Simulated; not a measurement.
# Fe_Al (0) in a 54-atom cell of AlN (F-43m), part 2 of 2

One charge state (0) of a substitutional impurity in AlN (F-43m), run in a cell of 54 host atoms with 1 Al taken out and 1 Fe put in.

Plane-wave PAW DFT, r2SCAN; relaxation and single points of a defect supercell.

So far: Set-up; Relaxing the atoms, r2SCAN.

## (3) Single point on the relaxed structure

Level of this step: plane-wave PAW DFT, r2SCAN; single point of a neutral defect supercell on the structure relaxed with r2SCAN; PAW set soft_1.

The relaxed structure is kept and the sampling changed to a 2×2×2 shifted mesh. This run also reports how far each state near the gap is spread, and the spin density at the nuclei.

The sampling is now a 2×2×2 shifted mesh.

Input file q0_M1.point/input.yaml:

```yaml
crystal:
  checkpoint: "../q0_M1.relax.run"
  host: checkpoint
basis:
  ecutwfc: 500
  xc_grid: 2
hamiltonian:
  xc: r2scan
  pseudopotentials: { kind: paw, paw: { folder: soft_1 } }
kpoints:
  mp_grid: { grid: [2, 2, 2], shift: [0.5, 0.5, 0.5] }
magnetization:
  spin_polarized: true
  initial_magnetization: 1
  spin_locking: { lock_magnetization: hard }
scf:
  occupations: { method: fermi_dirac, width: 0.01 }
  max_iter: 100
output:
  forces: true
  eigenvalues: true
  charged_corrections:
    epsilon: 4.64
    static_epsilon: 8.51
    defect_position: [0.333333, 0.666667, 0.666667]
  eigenstates: { localisation: true }
  populations: true
  efg: {}
checkpoint:
  read: "../q0_M1.relax.run"
  write: "../q0_M1.point.run"
  compress: false
  write_wavefunctions: false
  write_every: 100000
```

On the command line:

```sh
dft run input.yaml --threads 4 --pin off --max-ram 7536MiB --backend cpu --events-out ev --progress --plain --runs-dir out
```

Numbers of over 12 decimals in the logs are rounded to 6 here.

The log of the run:

```text
[...]
crystal.checkpoint: the structure is that of <dir>, a `relax` run, at its step 7: its result, under r2scan at a charge of 0 e; 54 atoms read, 1 with a starting moment; crystal.structure_sha256 for this input is
[...]
Crystal: 54 atoms, lattice volume = 563.102 Å³
Basis set: ecut = 500 eV, 14331 PW (Γ), exchange–correlation on 144×144×144 points (8 copies of the dense FFT grid, shifted against one another)
Bands: 169, of which v1, the nominal top of the filled ones, is band 115 counted from 1 (114 counted from 0)
Symmetry: 1 space group operations
[...]
k-points: 4 of 8 (time reversal used)
[...]
Stability of the state it starts from, as read at its close in the collinear treatment: not read, because the mixer in use, unlike msr1, does not test its closes by its own steps (another_mixer); its run was given moments
Starting moments: Σ|m| = 1 μB on 1 of 54 sites; this step starts from the density that it was given
[...]
SCF iter  18: F=-29008.217445 eV  HF=-29008.217445 eV  |F-HF|=7.11e-8  |Δ(HF+E_count)|=   3.63e-7  Δρ=2.09e-6 (↑1.99e-6 ↓2.09e-6)  dr2=3.71e-8  dr2_τ=4.07e-10  dr2_m=1.56e-9  M=1.000 μB ∫|m|=1.940 μB  ethr=4.37e-11  ⟨swp⟩=2.0  Hψ=3836  notcnv=0
SCF 1 converged in 18 iterations: F = -29008.217445 eV  dr2 = 3.71e-8
[...]
this state was not tested for a lower state beside it, because the mixer in use, unlike msr1, does not test its closes by its own steps (another_mixer; see scf.mixing.algorithm and scf.lower_state_search)
SCF converged after 18 iterations
Magnetization: 1.0000 μB (115.0000 up, 114.0000 down)
Absolute magnetization: 2.3500 μB (∫|ρ↑−ρ↓|, with the PAW one-centre terms)
[...]
Per-site moments (μB) at R_I (Å): [(-5.269812590066576e-6, 0.779867), (8.241776625450342e-6, 0.779659), (3.9718091840540166e-5, 0.779499), [... 51 left out ...]
Free energy (F): -29008.217445 eV
[...]
Internal energy: -29008.217445 eV  (E = F + TS)
E sigma→0 (E₀):  -29008.217445 eV
Fermi energy:    8.959004 (↑ 8.959004, ↓ 8.859164) eV
[...]
--- Forces (eV/Å), atoms counted from 1 ---
  atom   1  Al     0.04790310     0.03670277     0.03650099
  atom   2  N     -0.04707565    -0.04198299    -0.04241447
  [... 2 atoms left out ...]
  atom   5  Al     0.04231660     0.02283761    -0.02976192
  [... 12 atoms left out ...]
  atom  18  N     -0.01724725    -0.02865707    -0.03014390
  [... 2 atoms left out ...]
  atom  21  Al    -0.03170010     0.02293404     0.04006871
  [... 1 atom left out ...]
  atom  23  Al     0.06533610    -0.01158794     0.06538578
  [... 6 atoms left out ...]
  atom  30  N     -0.02685509    -0.01788331    -0.02802431
  [... 3 atoms left out ...]
  atom  34  N     -0.03154534    -0.03095278    -0.01744121
  atom  35  Fe     0.08971308     0.09080174     0.08941786
  atom  36  N     -0.09242816    -0.09337317    -0.09376848
  [... 14 atoms left out ...]
  atom  51  Al     0.02323088    -0.03142761     0.04050799
  [... 1 atom left out ...]
  atom  53  Al    -0.01165281     0.06442589     0.06553247
  [... 1 atom left out ...]
  max |Σ_I F_I| component: 1.06e-2 eV/Å
--- PAW observables at the nuclei: V_zz in 10²¹ V/m², potentials from the cell's mean, atoms counted from 1 ---
  [... 8 lines on atoms farther from the defect left out ...]
  atom   5  Al V_zz =    +0.301428   η = 0.3562   by run symmetry: allowed
            electrostatic potential = -1230.929748 V   contact ρ = 10108.249911 e/Å³   contact ρ_s (e/Å³): all electrons -0.058344, valence -0.056121
  [... 24 lines on atoms farther from the defect left out ...]
  atom  18  N  V_zz =    +1.842667   η = 0.4216   by run symmetry: allowed
[...]
atom  21  Al V_zz =    +0.293925   η = 0.3552   by run symmetry: allowed
[...]
atom  23  Al V_zz =    -0.371647   η = 0.1394   by run symmetry: allowed
[...]
atom  30  N  V_zz =    +1.842511   η = 0.4216   by run symmetry: allowed
[...]
atom  34  N  V_zz =    +1.843505   η = 0.4210   by run symmetry: allowed
[...]
atom  35  Fe V_zz =    -7.690824   η = 0.0003   by run symmetry: allowed
[...]
atom  36  N  V_zz =    +0.087769   η = 0.0022   by run symmetry: allowed
[...]
atom  51  Al V_zz =    +0.302756   η = 0.3430   by run symmetry: allowed
[...]
atom  53  Al V_zz =    -0.371059   η = 0.1371   by run symmetry: allowed
[...]
--- Band table (eV; the first three rows and the last of 8) ---
[...]
[... further k-points left out ...]
--- Löwdin populations: 54 sites ---
  site symbol       q [e]    m [muB]
     0     Al      1.8891     0.0001
     1      N      6.0468     0.0000
  [... 2 atoms left out ...]
     4     Al      1.9076    -0.0007
  [... 12 atoms left out ...]
    17      N      5.9881     0.0372
  [... 2 atoms left out ...]
    20     Al      1.9079     0.0016
  [... 1 atom left out ...]
    22     Al      1.9088     0.0027
  [... 6 atoms left out ...]
    29      N      5.9881     0.0372
  [... 3 atoms left out ...]
    33      N      5.9880     0.0372
    34     Fe     14.7579     0.7383
    35      N      6.0526     0.0793
  [... 14 atoms left out ...]
    50     Al      1.9076    -0.0007
  [... 1 atom left out ...]
    52     Al      1.9088     0.0027
  [... 1 atom left out ...]
  spilling = 0.007751 (of n_electrons = 229.000000)
```

It took 2.4 min on 4 threads of Arm Neoverse V2, shared host; peak memory 3 GiB; 9.2 min of CPU time.

Reading the cycles: dr2 is the Hartree energy of the density residual (eV), the measure of convergence; HF is the Harris–Foulkes estimate of the energy, which meets the free energy F at convergence.

Under r2SCAN at a 2×2×2 shifted mesh the largest force component on this structure is 0.09 eV/Å.

From eigenstates.tsv, first k-point; energies on the run's zero. The participation number counts the atoms that a state is spread over, of 54; bands count from 0.

```
spin  band  energy (eV)  occupation  participation  largest share on  share
down   108        6.522        1.00           32.7               N38   0.05
down   109        6.526        1.00           33.5               N38   0.05
down   110        6.734        1.00           29.0                N2   0.05
down   111        6.738        1.00           28.9                N2   0.05
down   112        7.916        1.00            2.5              Fe35   0.62
down   113        7.978        1.00            2.6              Fe35   0.61
down   114        9.911        0.00            2.4              Fe35   0.63
down   115        9.964        0.00            2.3              Fe35   0.64
down   116       10.506        0.00            2.5              Fe35   0.63
down   117       12.094        0.00           48.0              Al37   0.03
down   118       12.106        0.00           49.2               Al9   0.03
  up   109        6.515        1.00           33.0               N38   0.04
  up   110        6.728        1.00           28.4               N38   0.06
  up   111        6.734        1.00           28.1               N38   0.05
  up   112        7.601        1.00            3.2              Fe35   0.54
  up   113        7.659        1.00            3.3              Fe35   0.53
  up   114        8.282        1.00            3.7              Fe35   0.46
  up   115        9.769        0.00            2.4              Fe35   0.63
  up   116        9.815        0.00            2.4              Fe35   0.64
  up   117       12.037        0.00           49.3               Al9   0.03
  up   118       12.093        0.00           49.3               Al9   0.03
  up   119       12.116        0.00           49.1               Al9   0.03
```

Under r2SCAN at the first k-point of a 2×2×2 shifted mesh, the highest filled state is spin up, spread over 4 of 54 atoms, and the lowest empty one, 1.49 eV above it, is spin up, spread over 2 of 54 atoms.

Valence electrons by atom (Löwdin), nearest atoms first, with the excess over far atoms of the same element, which can also hold differences between inequivalent host sites (the log counts sites from 0):

```
atom  distance from the centre (Å)  electrons  excess
Fe35                          0.01     14.758       -
 N34                          1.92      5.988  -0.060
 N18                          1.92      5.988  -0.059
 N30                          1.93      5.988  -0.059
 N36                          1.96      6.053   0.005
Al21                          3.09      1.908   0.019
Al51                          3.09      1.908   0.019
 Al5                          3.09      1.908   0.019
```

The largest moments in the atoms' spheres: Fe35 0.68, N36 0.03, N34 0.03, N18 0.03, N30 0.03, N54 0.01 μB.

From the caveats of place-levels on the r2SCAN run of this state at a 2×2×2 shifted mesh, each cut to its opening words:

- charge 0 (1 μB): flagged: stability check not made

## (4) Outcome

| Quantity | Value |
| --- | --- |
| charge | 0 |
| total moment | 1.00 μB, locked in the input |
| energy over the lowest state of this charge, uncorrected | 1.56 eV |
| energy gained in the first finished relaxation of this state as set up | 1.55 eV, from the randomly displaced start |
| largest displacement from the ideal sites | 0.07 Å |
| neighbours of Fe35 | N 1.92, N 1.92, N 1.92, N 1.98, Al 3.09, Al 3.09, Al 3.09, Al 3.09, Al 3.09, Al 3.09, Al 3.09, Al 3.09, Al 3.09, Al 3.10 Å |
| move of Fe35 off its site | 0.01 Å |
| highest filled state at the first k-point | spin up, spread over 4 of 54 atoms |
| lowest empty state at the first k-point | 1.49 eV above it, spin up, spread over 2 of 54 atoms |
| largest moment in an atom's sphere | 0.68 μB on Fe35 |

What this shows: At charge 0 the cell relaxes by 1.55 eV from its start (a figure that depends in part on that start) in its first finished relaxation; after the last one (r2SCAN) atoms stand up to 0.07 Å from the ideal sites; at the first k-point the highest filled state is spread over 4 of 54 atoms and the lowest empty one lies 1.49 eV above it. place-levels (r2SCAN) holds charge 0 at 5 μB (lowest), 3 μB (1.29 eV over the lowest) and 1 μB (1.56 eV over the lowest), and puts (+1/0) at 0.48 eV and (0/−1) at 3.32 eV above the valence top, with a gap of 3.92 eV. Another run of this charge, with another spin or start, lies 1.56 eV lower under r2SCAN at a 2×2×2 shifted mesh, so this is not the ground state. The energy fell by 1.546 eV from the randomly displaced start; against the sites as typed, N36 ends farthest off, by 0.07 Å, once the mean shift is taken out. Limits: r2SCAN makes the gap too small and tends to spread out bound carriers.

[Logs are printed without paths, hosts, clocks, repeated set-up lines and the standing remarks that a program may print on its own settings, such as how far it seeks lower states.]

[Hosts, paths, dates, database ids (printed as entryN), source tags and the programs' standing remarks are cut or masked in the printed files.]

[A defect's name tells the site on which it was built; relaxed atoms can leave that site.]

[For some hosts the program warned that the k-mesh of the response run may be too coarse for force constants and the static dielectric constant; such warnings are not shown here.]
